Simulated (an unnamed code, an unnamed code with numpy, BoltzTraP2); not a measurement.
# TiO2 (Anatase): gap and masses at several levels of theory, part 2 of 2

Aim: how much do the gap and the masses of TiO2 (Anatase) depend on the level of theory, and what does each level cost?

unnamed code; DFT PBEsol, scalar-relativistic, plane waves, PAW (the session's first sound run).

So far, gap (eV): step 3 (curvature at the band edges, PBEsol) 2.07; step 5 (PBE spin-orbit, other band count) 2.12; step 7 (BLYP) 2.12.

### 9. Effective masses, r2SCAN

Level of this step: DFT r2SCAN, scalar-relativistic, plane waves, PAW (unnamed code).

The geometry of step 7 again, with the functional and the cutoff changed.

Contents of input.yaml:

```yaml
crystal:
  lattice:
    - [-1.8921, 1.8921, 4.7573]
    - [1.8921, -1.8921, 4.7573]
    - [1.8921, 1.8921, -4.7573]
  atoms:
    - { symbol: Ti, position: [0.0, 0.0, 0.0] }
    - { symbol: Ti, position: [0.75, 0.25, 0.5] }
    - { symbol: O, position: [0.2080370225, 0.2080370225, 0.0] }
    - { symbol: O, position: [0.9580370225, 0.4580370225, 0.5] }
    - { symbol: O, position: [0.5419629775, 0.0419629775, 0.5] }
    - { symbol: O, position: [0.7919629775, 0.7919629775, 0.0] }
kpoints:
  mp_grid: { grid: [10, 10, 10] }
hamiltonian:
  xc: r2scan
scf:
  occupations: { method: gaussian, width: 0.01 }
  n_extra_bands: 12
output:
  eigenvalues: true
  eigenstates:
    kpoints:
      - [0.0, 0.0, 0.0]
      - [-0.002409097, 0.002409097, 0.002409097]
      - [0.002409097, -0.002409097, 0.002409097]
      - [0.006057182, 0.006057182, -0.006057182]
      - [0.0, 0.0, 0.003406977]
      - [-0.003406977, 0.003406977, 0.0]
      - [0.002579586, 0.005986563, -0.002579586]
      - [-0.005986563, -0.002579586, 0.005986563]
      [... 151 more points cut here ...]
checkpoint:
  read: start.run
  write: ck
  compress: false
  write_wavefunctions: false
  write_every: 100000
```

The cutoff isn't typed and follows the default for these files.

Launch:

```sh
$ dft run input.yaml --threads 4 --pin off --max-ram 16384MiB --backend cpu --events-out ev --progress --plain --runs-dir out
```

Numbers of over 12 decimals in the logs are rounded to 6 here.

What it wrote:

```text
[...]
Crystal: 6 atoms, lattice volume = 68.125 Å³
Basis set: ecut = 500 eV, 1693 PW (Γ), FFT grids on a1+a3, a2+a3, a3, exchange–correlation on 120×120×160 points (64 copies of the dense FFT grid, shifted against one another)
Bands: 36, of which v1, the nominal top of the filled ones, is band 24 counted from 1 (23 counted from 0)
Symmetry: 16 space group operations
[...]
k-points: 102 of 1000
[...]
--- Band table (eV; the first three rows and the last of 102) ---
  k-point 0: bands = [... 20 lower, 6.1926, 6.1926, 6.4753, 6.4753, 9.4732, 10.2123, 11.3684, 11.3684, ... 8 higher]
  k-point 1: bands = [... 20 lower, 5.9730, 6.0102, 6.1917, 6.6001, 9.8828, 10.2759, 10.9305, 11.1708, ... 8 higher]
  k-point 2: bands = [... 20 lower, 5.3503, 5.8097, 6.3313, 6.6982, 10.3200, 10.5019, 10.6555, 11.0129, ... 8 higher]
  k-point 101: bands = [... 20 lower, 5.6685, 5.6685, 6.8325, 6.8325, 9.8303, 9.8303, 11.1458, 11.1458, ... 8 higher]
[key lines of the parts left out:]
SCF converged after 2 iterations
Free energy (F): -7292.661798 eV
Fermi energy:    8.213001 eV
```

The job ended after 12 s (4 threads of Arm Neoverse V2, shared host; peak memory 0.64 GiB).

Numbers from this step:

```
gap                             : 2.502 eV
least direct gap at the extrema : 2.998 eV
```

Principal masses from central differences at 0.008 and 0.03 1/Å; none where several bands meet, where no mass tensor could be fitted or where the gap at the point is too small for a parabola. Band extrema:

```csv
band,point,k1,k2,k3,valleys in the zone,degeneracy,E - E_VBM (eV),direct gap there (eV),m1 (m_e),m2 (m_e),m3 (m_e),DOS mass of one valley (m_e),conductivity mass (m_e),non-parabolicity (1/eV)
conduction,Γ,0,0,0,1,1,2.502,2.998,0.433,0.433,3.95,0.904,0.615,-
valence,Γ-X 0.88,0,0,0.4389,4,1,0,3.626,0.979,1.68,2.17,1.53,1.45,-
valence,M,-0.5,-0.5,-0.5,1,2,-0.1383,2.998,-,-,-,-,-,-
```

The gap goes from 2.07 eV at the first level to 2.50 eV.

### 10. Self-consistent run, PBE

The same cell under PBE, so that only the level of theory changes.

This step: DFT PBE, scalar-relativistic, plane waves, PAW (unnamed code).

input.yaml, the sections that differ from step 9:

```yaml
hamiltonian:
  xc: pbe
scf:
  occupations: { method: gaussian, width: 0.01 }
output:
  forces: true
  stress: true
  eigenvalues: true
  populations: true
# crystal, kpoints: as in step 9
# checkpoint: removed
```

What it wrote:

```text
[...]
Crystal: 6 atoms, lattice volume = 68.125 Å³
Basis set: ecut = 420 eV, 1315 PW (Γ), FFT grids on a1+a3, a2+a3, a3, exchange–correlation on 54×54×80 points (8 copies of the dense FFT grid, shifted against one another)
Bands: 30, of which v1, the nominal top of the filled ones, is band 24 counted from 1 (23 counted from 0)
Symmetry: 16 space group operations
[...]
k-point 2: bands = [... 20 lower, 5.7572, 6.2015, 6.7314, 7.0775, 10.3069, 10.5039, 10.6578, 10.9861, ... 2 higher]
  k-point 101: bands = [... 20 lower, 6.0746, 6.0746, 7.2100, 7.2100, 9.8151, 9.8151, 11.1195, 11.1195, ... 2 higher]
--- Löwdin populations: 6 sites ---
  site symbol       q [e]
     0     Ti     10.6433
     1     Ti     10.6433
     2      O      6.6388
     3      O      6.6388
     4      O      6.6388
     5      O      6.6388
  spilling = 0.003300 (of n_electrons = 48.000000)
[key lines of the parts left out:]
SCF converged after 7 iterations
Free energy (F): -7277.470545 eV
Fermi energy:    8.388443 eV
P = ⅓ Tr σ = 5.2027 GPa (52.027 kbar)
```

Elapsed: 3.6 s, on 4 threads; peak memory 0.47 GiB; 14 s of CPU time.

This step gave:

```yaml
free_energy: -7277.4705 eV
pressure: 5.203 GPa
energy_per_atom: -1212.9118 eV
gap_on_the_ground_state_mesh: 2.138 eV
direct_gap_on_the_ground_state_mesh: 2.464 eV
```

Against step 8 (now PBE and cutoff 420 eV), the gap on the ground-state mesh goes from 2.52 to 2.14 eV, the pressure goes from 0.554 GPa to 5.20 GPa and the direct gap on the ground-state mesh goes from 2.86 eV to 2.46 eV.

### 11. Effective masses, PBE

The geometry of step 9 again, with the functional and the cutoff changed.

input.yaml, the sections that differ from step 10:

```yaml
scf:
  occupations: { method: gaussian, width: 0.01 }
  n_extra_bands: 12
output:
  eigenvalues: true
  eigenstates:
    kpoints:
      - [0.0, 0.0, 0.0]
      - [-0.002409097, 0.002409097, 0.002409097]
      - [0.002409097, -0.002409097, 0.002409097]
      - [0.006057182, 0.006057182, -0.006057182]
      - [0.0, 0.0, 0.003406977]
      - [-0.003406977, 0.003406977, 0.0]
      - [0.002579586, 0.005986563, -0.002579586]
      - [-0.005986563, -0.002579586, 0.005986563]
      [... 151 more points cut here ...]
checkpoint:
  read: start.run
  write: ck
  compress: false
  write_wavefunctions: false
  write_every: 100000
# crystal, kpoints, hamiltonian: as in step 10
```

What it wrote:

```text
[...]
Crystal: 6 atoms, lattice volume = 68.125 Å³
Basis set: ecut = 420 eV, 1315 PW (Γ), FFT grids on a1+a3, a2+a3, a3
Bands: 36, of which v1, the nominal top of the filled ones, is band 24 counted from 1 (23 counted from 0)
Symmetry: 16 space group operations
[...]
k-points: 102 of 1000
[...]
--- Band table (eV; the first three rows and the last of 102) ---
  k-point 0: bands = [... 20 lower, 6.5773, 6.5773, 6.8603, 6.8603, 9.4576, 10.1985, 11.3415, 11.3415, ... 8 higher]
  k-point 1: bands = [... 20 lower, 6.3646, 6.3828, 6.5943, 6.9856, 9.8831, 10.2609, 10.9241, 11.1637, ... 8 higher]
  k-point 2: bands = [... 20 lower, 5.7572, 6.2015, 6.7314, 7.0775, 10.3068, 10.5038, 10.6578, 10.9861, ... 8 higher]
  k-point 101: bands = [... 20 lower, 6.0746, 6.0746, 7.2101, 7.2101, 9.8150, 9.8150, 11.1194, 11.1194, ... 8 higher]
[key lines of the parts left out:]
SCF converged after 2 iterations
Free energy (F): -7277.470714 eV
Fermi energy:    8.388429 eV
```

It took 5.7 s on 4 threads; peak memory 0.47 GiB.

Numbers from this step:

| Item | Value |
| --- | --- |
| free energy | -7277.4707 eV |
| gap | 2.121 eV |
| least direct gap at the extrema | 2.597 eV |

Principal masses from central differences at 0.008 and 0.03 1/Å; none where several bands meet, where no mass tensor could be fitted or where the gap at the point is too small for a parabola. Band extrema:

| band | point | k1 | k2 | k3 | valleys in the zone | degeneracy | E - E_VBM (eV) | direct gap there (eV) | m1 (m_e) | m2 (m_e) | m3 (m_e) | DOS mass of one valley (m_e) | conductivity mass (m_e) | non-parabolicity (1/eV) |
| --- | --- | --- | --- | --- | --- | --- | --- | --- | --- | --- | --- | --- | --- | --- |
| conduction | Γ | 0 | 0 | 0 | 1 | 1 | 2.121 | 2.597 | 0.406 | 0.406 | 3.93 | 0.865 | 0.58 | - |
| valence | Γ-X 0.88 | 0 | 0 | 0.4383 | 4 | 1 | 0 | 3.252 | 0.933 | 1.71 | 2.23 | 1.53 | 1.43 | - |
| valence | M | -0.5 | -0.5 | -0.5 | 1 | 2 | -0.1262 | 2.605 | - | - | - | - | - | - |

The gap goes from 2.07 eV at the first level to 2.12 eV.

### 12. Self-consistent run, LDA

The same cell under LDA, so that only the level of theory changes.

This step: DFT LDA, scalar-relativistic, plane waves, PAW (unnamed code).

input.yaml, the sections that differ from step 11:

```yaml
hamiltonian:
  xc: lda
scf:
  occupations: { method: gaussian, width: 0.01 }
output:
  forces: true
  stress: true
  eigenvalues: true
  populations: true
# crystal, kpoints: as in step 11
# checkpoint: removed
```

What it wrote:

```text
[...]
Crystal: 6 atoms, lattice volume = 68.125 Å³
Basis set: ecut = 420 eV, 1315 PW (Γ), FFT grids on a1+a3, a2+a3, a3
Bands: 30, of which v1, the nominal top of the filled ones, is band 24 counted from 1 (23 counted from 0)
Symmetry: 16 space group operations
[...]
k-points: 102 of 1000
[...]
k-point 2: bands = [... 20 lower, 5.3621, 5.8046, 6.3455, 6.6936, 9.8466, 10.0671, 10.2141, 10.5350, ... 2 higher]
  k-point 101: bands = [... 20 lower, 5.6782, 5.6782, 6.8282, 6.8282, 9.3425, 9.3425, 10.6730, 10.6730, ... 2 higher]
--- Löwdin populations: 6 sites ---
  site symbol       q [e]
     0     Ti     10.6912
     1     Ti     10.6912
     2      O      6.6130
     3      O      6.6130
     4      O      6.6130
     5      O      6.6130
  spilling = 0.003454 (of n_electrons = 48.000000)
[key lines of the parts left out:]
SCF converged after 8 iterations
Free energy (F): -7130.421523 eV
Fermi energy:    7.956296 eV
P = ⅓ Tr σ = -6.6954 GPa (-66.954 kbar)
```

Elapsed: 3.8 s, on 4 threads; peak memory 0.46 GiB; 14 s of CPU time.

This step gave:

| Item | Value |
| --- | --- |
| free energy | -7130.4215 eV |
| pressure | -6.695 GPa |
| energy per atom | -1188.4036 eV |
| gap on the ground-state mesh | 2.031 eV |
| direct gap on the ground-state mesh | 2.366 eV |

Against step 10 (now LDA), the gap on the ground-state mesh goes from 2.14 to 2.03 eV and the direct gap on the ground-state mesh goes from 2.46 eV to 2.37 eV.

### 13. Effective masses, LDA

Against step 11, at the same geometry, the functional changes.

input.yaml, the sections that differ from step 12:

```yaml
scf:
  occupations: { method: gaussian, width: 0.01 }
  n_extra_bands: 12
output:
  eigenvalues: true
  eigenstates:
    kpoints:
      - [0.0, 0.0, 0.0]
      - [-0.002409097, 0.002409097, 0.002409097]
      - [0.002409097, -0.002409097, 0.002409097]
      - [0.006057182, 0.006057182, -0.006057182]
      - [0.0, 0.0, 0.003406977]
      - [-0.003406977, 0.003406977, 0.0]
      - [0.002579586, 0.005986563, -0.002579586]
      - [-0.005986563, -0.002579586, 0.005986563]
      [... 151 more points cut here ...]
checkpoint:
  read: start.run
  write: ck
  compress: false
  write_wavefunctions: false
  write_every: 100000
# crystal, kpoints, hamiltonian: as in step 12
```

What it wrote:

```text
[...]
Crystal: 6 atoms, lattice volume = 68.125 Å³
Basis set: ecut = 420 eV, 1315 PW (Γ), FFT grids on a1+a3, a2+a3, a3
Bands: 36, of which v1, the nominal top of the filled ones, is band 24 counted from 1 (23 counted from 0)
Symmetry: 16 space group operations
[...]
k-points: 102 of 1000
[...]
--- Band table (eV; the first three rows and the last of 102) ---
  k-point 0: bands = [... 20 lower, 6.1836, 6.1855, 6.4731, 6.4731, 8.9719, 9.7412, 10.8912, 10.8912, ... 8 higher]
  k-point 1: bands = [... 20 lower, 5.9713, 5.9742, 6.2104, 6.6021, 9.4172, 9.8021, 10.4855, 10.7340, ... 8 higher]
  k-point 2: bands = [... 20 lower, 5.3621, 5.8046, 6.3455, 6.6936, 9.8466, 10.0671, 10.2141, 10.5350, ... 8 higher]
  k-point 101: bands = [... 20 lower, 5.6782, 5.6782, 6.8282, 6.8282, 9.3425, 9.3425, 10.6730, 10.6730, ... 8 higher]
[key lines of the parts left out:]
SCF converged after 2 iterations
Free energy (F): -7130.421523 eV
Fermi energy:    7.956288 eV
```

The job ended after 5.6 s (4 threads; peak memory 0.47 GiB).

This step gave:

```yaml
gap: 2.014 eV
least_direct_gap_at_the_extrema: 2.499 eV
```

Principal masses from central differences at 0.008 and 0.03 1/Å; none where several bands meet, where no mass tensor could be fitted or where the gap at the point is too small for a parabola. Band extrema:

```
      band     point    k1    k2      k3  valleys in the zone  degeneracy  E - E_VBM (eV)  direct gap there (eV)  m1 (m_e)  m2 (m_e)  m3 (m_e)  DOS mass of one valley (m_e)  conductivity mass (m_e)  non-parabolicity (1/eV)
conduction         Γ     0     0       0                    1           1           2.014                  2.499     0.383     0.383       3.8                         0.823                    0.547                        -
   valence  Γ-X 0.88     0     0  0.4381                    4           1               0                  3.181     0.883      1.67      2.19                          1.48                     1.37                        -
   valence         M  -0.5  -0.5    -0.5                    1           2         -0.1296                  2.514         -         -         -                             -                        -                        -
```

The gap goes from 2.07 eV at the first level to 2.01 eV.

### 14. The levels side by side

This step: a comparison of the levels above (unnamed code with numpy post-processing).

Conductivity masses. Electrons: from the curvature at the edge. Holes: from the curvature at the edge. CPU times add up the ground-state, band and mass runs of each level on shared hosts; where the first level's ground state is a relaxation, they do not compare like with like.

```
                        level  gap (eV)          VBM  CBM  electron conductivity mass (mₑ)  hole conductivity mass (mₑ)  CPU (s)
                  PBEsol, PAW     2.074  Γ–X at 0.88    Γ                            0.559                         1.39      100
PBE, spin-orbit coupling, PAW     2.122  Γ–X at 0.88    Γ                             0.58                         1.43     1283
                    BLYP, PAW     2.119  Γ–X at 0.88    Γ                            0.592                         1.44       84
                  r2SCAN, PAW     2.502  Γ–X at 0.88    Γ                            0.615                         1.45      192
                     PBE, PAW     2.121  Γ–X at 0.88    Γ                             0.58                         1.43       84
                     LDA, PAW     2.014  Γ–X at 0.88    Γ                            0.547                         1.37       83
```

### 15. Outcome

- PBEsol, PAW: gap 2.07 eV, Γ–X at 0.88 to Γ, electron conductivity mass 0.559 mₑ
- PBE, spin-orbit coupling, PAW: gap 2.12 eV, Γ–X at 0.88 to Γ, electron conductivity mass 0.58 mₑ
- BLYP, PAW: gap 2.12 eV, Γ–X at 0.88 to Γ, electron conductivity mass 0.592 mₑ
- r2SCAN, PAW: gap 2.50 eV, Γ–X at 0.88 to Γ, electron conductivity mass 0.615 mₑ
- PBE, PAW: gap 2.12 eV, Γ–X at 0.88 to Γ, electron conductivity mass 0.58 mₑ
- LDA, PAW: gap 2.01 eV, Γ–X at 0.88 to Γ, electron conductivity mass 0.547 mₑ

In words: The electron mass stays between 0.547 and 0.615 mₑ. At the common cell the levels leave pressures from -6.7 to 10.2 GPa; each relaxed on its own would give another gap. Spin–orbit coupling changes the gap by 0.00 eV. Every level here is semilocal, and such functionals tend to give gaps that are too small, so their spread is no measure of the error. All levels share one cell, so the differences come from the level of theory, with the cutoffs and files that go with it.

Comparison with the measured values:

```
                 quantity  measured           PBEsol   PBE spin-orbit             BLYP           r2SCAN              PBE              LDA
band gap (least gap) (eV)     3.261  2.07 (-1.19 eV)  2.12 (-1.14 eV)  2.12 (-1.14 eV)  2.50 (-0.76 eV)  2.12 (-1.14 eV)  2.01 (-1.25 eV)
```

Cost of the run behind each value, in core time: PBEsol 22 s, PBE spin-orbit 5.8 min, BLYP 23 s, r2SCAN 49 s, PBE 23 s, LDA 22 s.

Measured values from pmc:11477903 (2024).

How well it matches: For the band gap, of the levels listed nearest comes r2SCAN (-0.76 eV, a clear miss) and farthest LDA (-1.25 eV, a clear miss). Local and semilocal functionals usually give gaps below the measured ones. An optical gap can lie under the band gap by the exciton's binding. Zero-point and thermal motion shift the measured gap.

[Launcher and loader lines and one remark on files are left out of these logs.]

[Logs are printed without paths, hosts, clocks, repeated set-up lines and the standing remarks that a program may print on its own settings, such as how far it seeks lower states.]

[Hosts, paths, dates, database ids (printed as entryN), source tags and the programs' standing remarks are cut or masked in the printed files.]
